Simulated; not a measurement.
# Mn3GeC: which magnetic order is lowest

Does Mn3GeC prefer parallel or opposed moments?

Program: an electronic-structure code. Level of theory: LDA; plane-wave spin-polarised DFT, collinear, default PAW files, self-consistent single point. Results are calculated unless marked as measured.

### Step 1. The structure

Symmetry: Pm-3m, No. 221, cubic system. Conventional cell: a = 3.793 Å, b = 3.793 Å, c = 3.793 Å, α = 90.00°, β = 90.00°, γ = 90.00°. Mn has 2 C at 1.90 Å and 8 Mn at 2.68 Å and 4 Ge at 2.68 Å nearest. Nearest to Ge lie 12 Mn at 2.68 Å. Nearest to C lie 6 Mn at 1.90 Å. Farther neighbours are not listed.

### Step 2. Start 1: ferro +++

The first start has every moment pointing the same way.

The input, input.yaml:

```yaml
crystal:
  lattice:
    - [3.793362, 0.0, 0.0]
    - [0.0, 3.793362, 0.0]
    - [0.0, 0.0, 3.793362]
  atoms:
    - { symbol: Mn, position: [0.5, 0.0, 0.5], spin: 3.5 }
    - { symbol: Mn, position: [0.0, 0.5, 0.5], spin: 3.5 }
    - { symbol: Mn, position: [0.5, 0.5, 0.0], spin: 3.5 }
    - { symbol: Ge, position: [0.0, 0.0, 0.0] }
    - { symbol: C, position: [0.5, 0.5, 0.5] }
magnetization:
  spin_polarized: true
kpoints:
  mp_grid: { grid: [12, 12, 12] }
hamiltonian:
  xc: lda
scf:
  occupations: { method: fermi_dirac, width: 0.1 }
  lower_state_search: "off"
checkpoint:
  write: ground.run
  compress: false
  write_wavefunctions: false
  write_every: 100000
```

Run with:

```sh
$ dft run input.yaml --threads 4 --pin off --max-ram 8192MiB --backend cpu --events-out ev --progress --plain --runs-dir out
```

Numbers of over 12 decimals in the logs are rounded to 6 here.

Log:

```text
Engine: dft, x86_64-unknown-linux-gnu
Pseudopotentials: kind: paw
Pseudopotential: Mn, paw, valence charge 15, recommended cutoff 420 eV (normal), Mn.paw
Pseudopotential: Ge, paw, valence charge 14, recommended cutoff 420 eV (normal), Ge.paw
Pseudopotential: C, paw, valence charge 4, recommended cutoff 420 eV (normal), C.paw
Functional definition: SPW92
  exchange = slater_x
  correlation = pw_c
Crystal: 5 atoms, lattice volume = 54.585 Å³
Basis set: ecut = 420 eV, 1045 PW (Γ)
Bands: 45, of which v1, the nominal top of the filled ones, is band 32 counted from 1 (31 counted from 0)
Symmetry: 48 space group operations
Space group: Pm-3m (ITA 221), of the structure as read, at distance tolerance 3.8e-5 Å
Magnetic group: BNS 221.92 (UNI 1594), of the structure as read, at distance tolerance 3.8e-5 Å
k-points: 84 of 1728
Non-local potential: Mn, projectors of the file, l = 0: 3, l = 1: 2, l = 2: 3, l = 3: 1
Non-local potential: Ge, projectors of the file, l = 0: 2, l = 1: 2, l = 2: 3, l = 3: 1
Non-local potential: C, projectors of the file, l = 0: 2, l = 1: 2, l = 2: 1
PAW form: soft (Blöchl's): semilocal exchange-correlation on the pseudo side does not see the compensation charge
PAW frozen core: Mn, regenerated for the run's functional, and the local potential with it (the file was generated under x = pbe(κ = 0.804, μ = 0.219515), c = pbe(β = 0.066725))
PAW frozen core: Ge, regenerated for the run's functional, and the local potential with it (the file was generated under x = pbe(κ = 0.804, μ = 0.219515), c = pbe(β = 0.066725))
PAW frozen core: C, regenerated for the run's functional, and the local potential with it (the file was generated under x = pbe(κ = 0.804, μ = 0.219515), c = pbe(β = 0.066725))
PAW one-centre angular grid: Mn, 590 points (default); XC on 64 Gauss nodes
PAW one-centre angular grid: Ge, 590 points (default); XC on 64 Gauss nodes
PAW one-centre angular grid: C, 110 points (default); XC on 64 Gauss nodes
Initial density: superposition of atomic densities (chi_scale 0.1, normalization cell, long waves kept (reshape's long-wave potential 0.00 eV rms))
Starting moments: Σ|m| = 10.5 μB on 3 of 5 sites
Initial wavefunctions: pseudopotential atomic-orbital guess
Functional: x = slater, c = lda
SCF iter   1: F=—  HF=-15982.939416 eV  |F-HF|=—  |Δ(HF+E_count)|=         —  Δρ=7.69e-2 (↑6.88e-2 ↓7.69e-2)  dr2=5.39e0  dr2_m=2.04e0  M=7.258 μB ∫|m|=7.791 μB  β_m=0.30  ethr=3.10e-3  ⟨swp⟩=5.5  Hψ=25112  notcnv=0  defer=51
preconditioner: auto → Kerker (q_TF=auto, 2.794 Å⁻¹)  [metal: Δε(μ)=0.002 eV  Ē_g=14.012 eV  σ=0.100 eV  W_gap=0.00  n_scr=18 (ndim 8)  ℏωp=31.4 eV  f_vac=0.000  D(μ)=6.11/eV (n_scr^D=80)]
spin=Collinear: Kerker preconditioning applied to the charge; magnetization (m = ρ↑ − ρ↓) channel mixes plain (no charge-response kernel on spin).
SCF iter   2: F=—  HF=-15982.295515 eV  |F-HF|=—  |Δ(HF+E_count)|=   6.44e-1  Δρ=7.36e-2 (↑6.66e-2 ↓7.36e-2)  dr2=2.48e0  dr2_m=2.21e0  M=7.080 μB ∫|m|=7.692 μB  β_m=0.30  ethr=3.10e-3  ⟨swp⟩=2.0  Hψ=10446  notcnv=0  defer=379
Mixer restart at iter 2: flushing history
spin-set hold released at iteration 2 (the charge has settled, or the pull on large starting moments outlasts its swing): the magnetisation degrees of freedom join the quasi-Newton model from the next iteration; the mixer history was flushed
SCF iter   3: F=—  HF=-15982.268560 eV  |F-HF|=—  |Δ(HF+E_count)|=   2.70e-2  Δρ=6.76e-2 (↑6.48e-2 ↓6.76e-2)  dr2=1.17e0  dr2_m=2.08e0  M=6.396 μB ∫|m|=7.101 μB  β_m=0.40  ethr=3.10e-3  ⟨swp⟩=2.1  Hψ=8731  notcnv=0  defer=379
SCF iter   4: F=—  HF=-15982.729821 eV  |F-HF|=—  |Δ(HF+E_count)|=   4.61e-1  Δρ=4.38e-2 (↑4.38e-2 ↓4.25e-2)  dr2=1.70e-1  dr2_m=9.13e-1  M=4.791 μB ∫|m|=5.562 μB  β_m=0.76  ethr=1.85e-3  ⟨swp⟩=2.1  Hψ=10514  notcnv=0  defer=342
SCF iter   5: F=—  HF=-15983.115137 eV  |F-HF|=—  |Δ(HF+E_count)|=   3.85e-1  Δρ=1.19e-2 (↑1.19e-2 ↓6.71e-3)  dr2=3.74e-2  dr2_m=3.52e-2  M=3.040 μB ∫|m|=3.553 μB  β_m=0.88  ethr=2.70e-4  ⟨swp⟩=2.8  Hψ=13629  notcnv=0  defer=343
SCF iter   6: F=—  HF=-15983.128170 eV  |F-HF|=—  |Δ(HF+E_count)|=   1.30e-2  Δρ=5.76e-3 (↑5.04e-3 ↓5.76e-3)  dr2=4.33e-2  dr2_m=9.56e-4  M=2.902 μB ∫|m|=3.304 μB  β_m=0.75  ethr=5.94e-5  ⟨swp⟩=2.2  Hψ=14566  notcnv=0  defer=264
SCF iter   7: F=—  HF=-15983.117526 eV  |F-HF|=—  |Δ(HF+E_count)|=   1.06e-2  Δρ=2.84e-3 (↑2.84e-3 ↓6.76e-4)  dr2=4.72e-3  dr2_m=9.75e-4  M=2.881 μB ∫|m|=3.269 μB  β_m=0.70  ethr=5.94e-5  ⟨swp⟩=2.0  Hψ=12566  notcnv=0  defer=264
SCF iter   8: F=—  HF=-15983.116786 eV  |F-HF|=—  |Δ(HF+E_count)|=   7.40e-4  Δρ=9.83e-4 (↑5.28e-4 ↓9.83e-4)  dr2=7.95e-4  dr2_m=7.46e-5  M=2.869 μB ∫|m|=3.242 μB  β_m=0.71  ethr=7.49e-6  ⟨swp⟩=2.6  Hψ=12747  notcnv=0  defer=264
SCF iter   9: F=—  HF=-15983.116645 eV  |F-HF|=—  |Δ(HF+E_count)|=   1.41e-4  Δρ=3.45e-4 (↑2.26e-4 ↓3.45e-4)  dr2=6.53e-5  dr2_m=1.77e-5  M=2.859 μB ∫|m|=3.227 μB  β_m=0.74  ethr=1.26e-6  ⟨swp⟩=2.0  Hψ=9366  notcnv=0  defer=264
SCF iter  10: F=—  HF=-15983.116633 eV  |F-HF|=—  |Δ(HF+E_count)|=   1.17e-5  Δρ=5.64e-5 (↑5.64e-5 ↓5.64e-5)  dr2=5.92e-6  dr2_m=3.48e-7  M=2.853 μB ∫|m|=3.217 μB  β_m=0.81  ethr=1.04e-7  ⟨swp⟩=2.1  Hψ=10254  notcnv=0  defer=264
SCF iter  11: F=—  HF=-15983.116634 eV  |F-HF|=—  |Δ(HF+E_count)|=   4.65e-7  Δρ=6.28e-5 (↑6.28e-5 ↓3.45e-5)  dr2=4.15e-6  dr2_m=1.99e-7  M=2.853 μB ∫|m|=3.217 μB  β_m=0.89  ethr=9.40e-9  ⟨swp⟩=2.7  Hψ=12447  notcnv=0  defer=264
SCF iter  12: F=-15983.116633 eV  HF=-15983.116633 eV  |F-HF|=1.26e-8  |Δ(HF+E_count)|=   6.07e-7  Δρ=5.31e-6 (↑4.00e-6 ↓5.31e-6)  dr2=3.13e-8  dr2_m=3.94e-9  M=2.853 μB ∫|m|=3.217 μB  ethr=1.59e-10  ⟨swp⟩=2.2  Hψ=21333  notcnv=0
SCF 1 converged in 12 iterations: F = -15983.116633 eV  dr2 = 3.13e-8
  greatest PAW one-centre occupation: 1.001 electrons in one spin orbital (limit 2), on the Mn atom at site 0 (counted from 0), in its partial waves of l = 1
SCF converged after 12 iterations
Magnetization: 2.8529 μB (32.9265 up, 30.0735 down)
Absolute magnetization: 3.2169 μB (∫|ρ↑−ρ↓|, with the PAW one-centre terms)
Spin contamination: 0.0319 ħ² per cell (⟨S²⟩ above its minimum at these occupations)
Per-site moments (μB) at R_I (Å): [(0.863007, 0.782381), (0.863007, 0.782381), (0.863007, 0.782381), (-0.068508, 1.106454), (-0.078768, 0.782381)]
Free energy (F): -15983.116633 eV
Harris-Foulkes:  -15983.116633 eV  (|F-HF|=1.26e-8)
Internal energy: -15982.991250 eV  (E = F + TS)
E sigma→0 (E₀):  -15983.053942 eV
Entropy (-TS):   -0.125383 eV (-25.077 meV/atom)
Fermi energy:    17.148148 eV
--- Per-component energies (eV) ---
  E_band       = -608.977948
  E_kinetic    = 1133.991231
  E_local      = -7216.116022  (includes V_loc(G=0)·N_el)
  E_nonlocal   = 1181.402308
  E_hartree    = 3040.052827
  E_xc         = -468.527658
  E_vxc        = -569.475600  (∫ρ·V_xc dr)
  E_paw        = -5758.524905  (= ΣΔE_a)
  E_vpaw       = -1218.891024  (= ΣTr[D̂ρ^β])
  E_aug_tail   = 0.000270  (compensation charges beyond the density's cutoff)
  E_ewald      = -7898.392320
  E_core_change = 3.123018  (= ΣΔE_core)
  E_smearing   = -0.125383  (= −TS)
  E_closure    = -0.000000  (closes the sum)
  Σ components = -15983.116633   (vs F -15983.116633, Δ=0.00e0)
```

Wall time 4.9 s (4 threads of Intel Xeon 6975P-C (Granite Rapids), shared host); peak memory 0.6 GiB.

Site moment by atom:

```tsv
atom	site moment (μB)
Mn1	0.863
Mn2	0.863
Mn3	0.863
Ge4	-0.069
C5	-0.079
```

The run ends ferromagnetic, with moments up to 0.863 μB.

### Step 3. Start 2: ferri ++−

Now an order with opposed moments, at the same cutoff and smearing.

Edit input.yaml of step 2 so:

```diff
@@ -8,3 +8,3 @@
     - { symbol: Mn, position: [0.0, 0.5, 0.5], spin: 3.5 }
-    - { symbol: Mn, position: [0.5, 0.5, 0.0], spin: 3.5 }
+    - { symbol: Mn, position: [0.5, 0.5, 0.0], spin: -3.5 }
     - { symbol: Ge, position: [0.0, 0.0, 0.0] }
```

Log:

```text
[...]
Crystal: 5 atoms, lattice volume = 54.585 Å³
Basis set: ecut = 420 eV, 1045 PW (Γ)
Bands: 45, of which v1, the nominal top of the filled ones, is band 32 counted from 1 (31 counted from 0)
Symmetry: 16 space group operations
[...]
k-points: 196 of 1728
[...]
Starting moments: Σ|m| = 10.5 μB on 3 of 5 sites
[...]
SCF iter   1: F=—  HF=-15983.253874 eV  |F-HF|=—  |Δ(HF+E_count)|=         —  Δρ=7.29e-2 (↑6.96e-2 ↓7.29e-2)  dr2=5.77e0  dr2_m=1.88e0  M=2.420 μB ∫|m|=7.866 μB  β_m=0.30  ethr=3.10e-3  ⟨swp⟩=5.1  Hψ=57828  notcnv=0  defer=176
[...]
SCF iter  52: F=—  HF=-15982.997720 eV  |F-HF|=—  |Δ(HF+E_count)|=   5.21e-5  Δρ=1.81e-4 (↑1.44e-4 ↓1.81e-4)  dr2=2.62e-6  dr2_m=1.28e-5  M=0.744 μB ∫|m|=3.521 μB  ethr=1.91e-10  ⟨swp⟩=1.2  Hψ=64210  notcnv=0
[...]
iteration 52: the SCF's residuals had fallen too slowly under its mixing. It goes on by minimising its free energy, and can end on another state than longer mixing would; under `scf.algorithm: density_mixing` no SCF does so, but by `scf.convergence.dm_fallback`
SCF iter  53: F=—  HF=-15983.112306 eV  |F-HF|=—  |Δ(HF+E_count)|=   1.15e-1  Δρ=6.08e-3 (↑6.08e-3 ↓2.54e-3)  dr2=5.84e-3  dr2_m=8.95e-3  M=2.771 μB ∫|m|=3.100 μB  ethr=1.91e-10  ⟨swp⟩=6.1  Hψ=152901  notcnv=0
[...]
SCF iter  58: F=-15983.116633 eV  HF=-15983.116633 eV  |F-HF|=1.74e-8  |Δ(HF+E_count)|=  3.64e-12  Δρ=5.66e-6 (↑4.09e-6 ↓5.66e-6)  dr2=1.48e-8  dr2_m=5.94e-9  M=2.853 μB ∫|m|=3.217 μB  ethr=2.34e-11  ⟨swp⟩=1.4  Hψ=52361  notcnv=0
SCF 1 converged in 58 iterations: F = -15983.116633 eV  dr2 = 1.48e-8
[...]
SCF converged after 58 iterations
Magnetization: 2.8528 μB (32.9264 up, 30.0736 down)
Absolute magnetization: 3.2169 μB (∫|ρ↑−ρ↓|, with the PAW one-centre terms)
[...]
Per-site moments (μB) at R_I (Å): [(0.863115, 0.782381), (0.863115, 0.782381), (0.862734, 0.782381), (-0.068508, 1.106454), (-0.078778, 0.782381)]
Free energy (F): -15983.116633 eV
[...]
Internal energy: -15982.991250 eV  (E = F + TS)
E sigma→0 (E₀):  -15983.053941 eV
Entropy (-TS):   -0.125383 eV (-25.077 meV/atom)
Fermi energy:    17.148143 eV
[...]
--- Band table (eV; the first three rows and the last of 392) ---
  k-point 0 ↑: bands = [... 28 lower, 16.2162, 16.2164, 16.6891, 16.6893, 17.7999, 17.8937, 17.8938, 17.8938, ... 9 higher]
  k-point 1 ↑: bands = [... 28 lower, 16.2213, 16.2213, 16.4980, 16.6902, 17.7598, 17.8938, 17.9165, 17.9165, ... 9 higher]
  k-point 2 ↑: bands = [... 28 lower, 16.1170, 16.2356, 16.2356, 16.6920, 17.6417, 17.8941, 18.0105, 18.0105, ... 9 higher]
  k-point 195 ↓: bands = [... 28 lower, 16.2611, 16.2612, 16.2612, 17.8810, 17.8811, 18.5873, 18.5873, 18.5873, ... 9 higher]
```

Wall time 92 s (4 threads); peak memory 2.9 GiB.

Site moment by atom:

```tsv
atom	site moment (μB)
Mn1	0.863
Mn2	0.863
Mn3	0.863
Ge4	-0.069
C5	-0.079
```

The run ends ferromagnetic, with moments up to 0.863 μB; some typed moments turned over.

### Step 4. Run 3 (antiferro q=(0,1/2,1/2) +−+−+−)

Wavevectors q are in fractions of the reciprocal vectors of the first cell as typed.

This order needs a doubled cell of 10 atoms.

input.yaml, the sections that differ from step 3:

```yaml
crystal:
  lattice:
    - [3.793362, 0.0, 0.0]
    - [0.0, 7.586724, 0.0]
    - [0.0, 3.793362, 3.793362]
  atoms:
    - { symbol: Mn, position: [0.5, 0.75, 0.5], spin: 3.5 }
    - { symbol: Mn, position: [0.5, 0.25, 0.5], spin: -3.5 }
    - { symbol: Mn, position: [0.0, 0.0, 0.5], spin: 3.5 }
    - { symbol: Mn, position: [0.0, 0.5, 0.5], spin: -3.5 }
    - { symbol: Mn, position: [0.5, 0.25, 0.0], spin: 3.5 }
    - { symbol: Mn, position: [0.5, 0.75, 0.0], spin: -3.5 }
    - { symbol: Ge, position: [0.0, 0.0, 0.0] }
    - { symbol: Ge, position: [0.0, 0.5, 0.0] }
    - { symbol: C, position: [0.5, 0.0, 0.5] }
    - { symbol: C, position: [0.5, 0.5, 0.5] }
kpoints:
  mp_grid: { grid: [12, 6, 12] }
# magnetization, hamiltonian, scf, checkpoint: as in step 3
```

Log:

```text
[...]
Crystal: 10 atoms, lattice volume = 109.170 Å³
Basis set: ecut = 420 eV, 2101 PW (Γ)
Bands: 89, of which v1, the nominal top of the filled ones, is band 63 counted from 1 (62 counted from 0)
Symmetry: 4 space group operations
[...]
k-points: 175 of 864 (time reversal used)
[...]
Starting moments: Σ|m| = 21 μB on 6 of 10 sites
[...]
Per-site moments (μB) at R_I (Å): [(0.770090, 0.782381), (-0.770090, 0.782381), (1.222472, 0.782381), (-1.222472, 0.782381), (0.770090, 0.782381), (-0.770090, 0.782381), (0.00157599, 1.106454), (-0.00157599, 1.106454), (-0.023000, 0.782381), (0.023000, 0.782381)]
Free energy (F): -31966.074957 eV
[...]
Internal energy: -31965.735614 eV  (E = F + TS)
E sigma→0 (E₀):  -31965.905286 eV
Entropy (-TS):   -0.339343 eV (-33.934 meV/atom)
Fermi energy:    17.139407 eV
[...]
[key lines of the parts left out:]
SCF converged after 18 iterations
Magnetization: 0.0000 μB (63.0000 up, 63.0000 down)
```

The job ended after 44 s (4 threads; peak memory 2 GiB).

Site moment by atom:

```tsv
atom	site moment (μB)
Mn1	0.77
Mn2	-0.77
Mn3	1.22
Mn4	-1.22
Mn5	0.77
Mn6	-0.77
Ge7	0.00
Ge8	0.00
C9	-0.02
C10	0.02
```

The run ends antiferromagnetic, with moments up to 1.22 μB, 15.8 meV an atom above the first run in free energy.

### Step 5. Run 4 (antiferro q=(0,0,1/2) +−−++−)

A self-consistent run from these starting moments shows which magnetic state they lead to.

The cell is doubled to 10 atoms to hold this order.

This run holds the same structure in another cell (b 7.587 → 3.793 Å, c 5.365 → 7.587 Å, α 45.0 → 90.0°).

input.yaml, the sections that differ from step 4:

```yaml
crystal:
  lattice:
    - [3.793362, 0.0, 0.0]
    - [0.0, 3.793362, 0.0]
    - [0.0, 0.0, 7.586724]
  atoms:
    - { symbol: Mn, position: [0.5, 0.0, 0.25], spin: 3.5 }
    - { symbol: Mn, position: [0.5, 0.0, 0.75], spin: -3.5 }
    - { symbol: Mn, position: [0.0, 0.5, 0.25], spin: -3.5 }
    - { symbol: Mn, position: [0.0, 0.5, 0.75], spin: 3.5 }
    - { symbol: Mn, position: [0.5, 0.5, 0.0], spin: 3.5 }
    - { symbol: Mn, position: [0.5, 0.5, 0.5], spin: -3.5 }
    - { symbol: Ge, position: [0.0, 0.0, 0.0] }
    - { symbol: Ge, position: [0.0, 0.0, 0.5] }
    - { symbol: C, position: [0.5, 0.5, 0.25] }
    - { symbol: C, position: [0.5, 0.5, 0.75] }
kpoints:
  mp_grid: { grid: [12, 12, 6] }
# magnetization, hamiltonian, scf, checkpoint: as in step 4
```

Log:

```text
[...]
Crystal: 10 atoms, lattice volume = 109.170 Å³
Basis set: ecut = 420 eV, 2089 PW (Γ)
Bands: 89, of which v1, the nominal top of the filled ones, is band 63 counted from 1 (62 counted from 0)
Symmetry: 8 space group operations
[...]
k-points: 112 of 864 (time reversal used)
[...]
Starting moments: Σ|m| = 21 μB on 6 of 10 sites
[...]
Free energy (F): -31965.989891 eV
[...]
Internal energy: -31965.614607 eV  (E = F + TS)
E sigma→0 (E₀):  -31965.802249 eV
Entropy (-TS):   -0.375285 eV (-37.528 meV/atom)
Fermi energy:    17.134297 eV
[...]
[key lines of the parts left out:]
SCF converged after 22 iterations
Magnetization: 0.0000 μB (63.0000 up, 63.0000 down)
```

Run time: 41 s. Hardware: 4 threads; peak memory 1.5 GiB.

The run ends antiferromagnetic, with moments up to 1.10 μB, 24.3 meV an atom above the first run in free energy.

### Step 6. Order 5, typed as antiferro q=(1/2,1/2,1/2) +−+−+−

A self-consistent run from these starting moments shows which magnetic state they lead to.

The cell is doubled to 10 atoms to hold this order.

This run holds the same structure in another cell (a 3.793 → 7.587 Å, b 3.793 → 5.365 Å, c 7.587 → 5.365 Å, α 90.0 → 60.0°, β 90.0 → 45.0°, γ 90.0 → 45.0°).

input.yaml, the sections that differ from step 5:

```yaml
crystal:
  lattice:
    - [7.586724, 0.0, 0.0]
    - [3.793362, 3.793362, 0.0]
    - [3.793362, 0.0, 3.793362]
  atoms:
    - { symbol: Mn, position: [0.0, 0.0, 0.5], spin: 3.5 }
    - { symbol: Mn, position: [0.5, 0.0, 0.5], spin: -3.5 }
    - { symbol: Mn, position: [0.5, 0.5, 0.5], spin: 3.5 }
    - { symbol: Mn, position: [0.0, 0.5, 0.5], spin: -3.5 }
    - { symbol: Mn, position: [0.0, 0.5, 0.0], spin: 3.5 }
    - { symbol: Mn, position: [0.5, 0.5, 0.0], spin: -3.5 }
    - { symbol: Ge, position: [0.0, 0.0, 0.0] }
    - { symbol: Ge, position: [0.5, 0.0, 0.0] }
    - { symbol: C, position: [0.75, 0.5, 0.5] }
    - { symbol: C, position: [0.25, 0.5, 0.5] }
kpoints:
  mp_grid: { grid: [6, 12, 12] }
# magnetization, hamiltonian, scf, checkpoint: as in step 5
```

Log:

```text
[...]
Crystal: 10 atoms, lattice volume = 109.170 Å³
Basis set: ecut = 420 eV, 2109 PW (Γ)
Bands: 89, of which v1, the nominal top of the filled ones, is band 63 counted from 1 (62 counted from 0)
Symmetry: 12 space group operations
[...]
k-points: 98 of 864
[...]
Starting moments: Σ|m| = 21 μB on 6 of 10 sites
[...]
Free energy (F): -31966.166127 eV
[...]
Internal energy: -31965.870621 eV  (E = F + TS)
E sigma→0 (E₀):  -31966.018374 eV
Entropy (-TS):   -0.295506 eV (-29.551 meV/atom)
Fermi energy:    17.170548 eV
[...]
[key lines of the parts left out:]
SCF converged after 13 iterations
Magnetization: 0.0000 μB (63.0000 up, 63.0000 down)
```

Wall time 7.9 s (4 threads); peak memory 1.4 GiB; 30 s of CPU time.

The run ends antiferromagnetic, with moments up to 0.976 μB, 6.71 meV an atom above the first run in free energy.

### Step 7. Energies of the orders

Lowest of the starts tried; no proof of the ground state; «order kept» is no where a typed moment turned over or fell under 0.15 μB. Ranking, by row:

```tsv
typed order	final state	order kept	energy over the lowest (meV an atom)	energy (meV a magnetic atom)	largest moment (μB)	net moment (μB a cell)	atoms
ferro +++	ferromagnetic	yes	0	0	0.863	2.853	5
ferri ++-	ferromagnetic	no	0	0	0.863	2.853	5
antiferro q=(1/2,1/2,1/2) +-+-+-	antiferromagnetic	yes	6.714	11.19	0.976	0	10
antiferro q=(0,1/2,1/2) +-+-+-	antiferromagnetic	yes	15.83	26.39	1.222	0	10
antiferro q=(0,0,1/2) +--++-	antiferromagnetic	yes	24.34	40.56	1.104	0	10
```

### Step 8. Do the couplings give these energies?

Couplings from a run on the lowest state (constrained moments), the nearest shells, then any above a tenth of the largest J:

```tsv
pair	distance (Å)	mean J (meV)	range within the shell (meV)
Mn–Mn	2.68	-0.0639	0
Mn–Mn	3.79	-0.495	5.3
Mn–Mn	4.65	0.212	0
Mn–Mn	5.36	0.799	0.45
Mn–Mn	6.00	-0.0289	0
Mn–Mn	6.57	-0.0898	0
Mn–Mn	7.10	0.0595	0
Mn–Mn	7.59	0.0707	0.35
```

With E = −Σ J e·e over ordered pairs, summed pair by pair out to 8.05 Å, the orders cost (meV a magnetic atom):

```tsv
typed order	self-consistent	from the couplings
ferro +++	0.0	0.0
antiferro q=(1/2,1/2,1/2) +-+-+-	11.2	-0.3
antiferro q=(0,1/2,1/2) +-+-+-	26.4	15.9
antiferro q=(0,0,1/2) +--++-	40.6	15.2
```

### Step 9. Outcome

- lowest state found: ferromagnetic (typed ferro +++)
- largest site moment in that state: 0.863 μB
- net moment a cell in that state: 2.85 μB
- next state: antiferromagnetic, 11.2 meV a magnetic atom higher

What this shows: Of the runs that finished, the ferromagnetic state from the start «ferro +++» lies lowest, with moments up to 0.863 μB, 11 meV a magnetic atom below the next, an antiferromagnetic state. 1 of 5 starts lost or turned typed moments, so their energies belong to the state reached, not the one typed. A coupling run on the lowest state with moments reads a negative rotation (-2.7 meV a cell at q = (0.29, -0.50, -0.50) of its cell, a point of a coarse mesh), so another order, collinear or not, may lie lower; for orders in the ranking the self-consistent energies outweigh this reading. The couplings rank the orders otherwise than the self-consistent runs; why was not tested. These are free energies at a smearing of 0.1 eV; extrapolated to zero width the step to the next state is 14.9 meV a magnetic atom.

To bear in mind: Only free energies at a smearing of 0.1 eV are compared; with states at the Fermi level the differences shift at zero width. Only 4 distinct end states were reached, which is no proof of the ground state: further patterns and wavevectors are not in the ranking. The cell is a computed entry of a database, at its computed volume; whether it is the phase that this substance takes at low temperature was not checked, so the results belong to this structure alone. The program's own search for lower states was off in the run that this rests on.

[Logs and program files are shortened in this print: banners, set-up blocks, solver, clock and traceback lines can be left out without a mark of their own.]

[Logs are printed without paths, hosts, clocks, repeated set-up lines and the standing remarks that a program may print on its own settings, such as how far it seeks lower states.]

[Hosts, paths, dates, database ids (printed as entryN), source tags and the programs' standing remarks are cut or masked in the printed files.]

[Where a cell is said to come from a database of computed structures, the database is the Materials Project.]
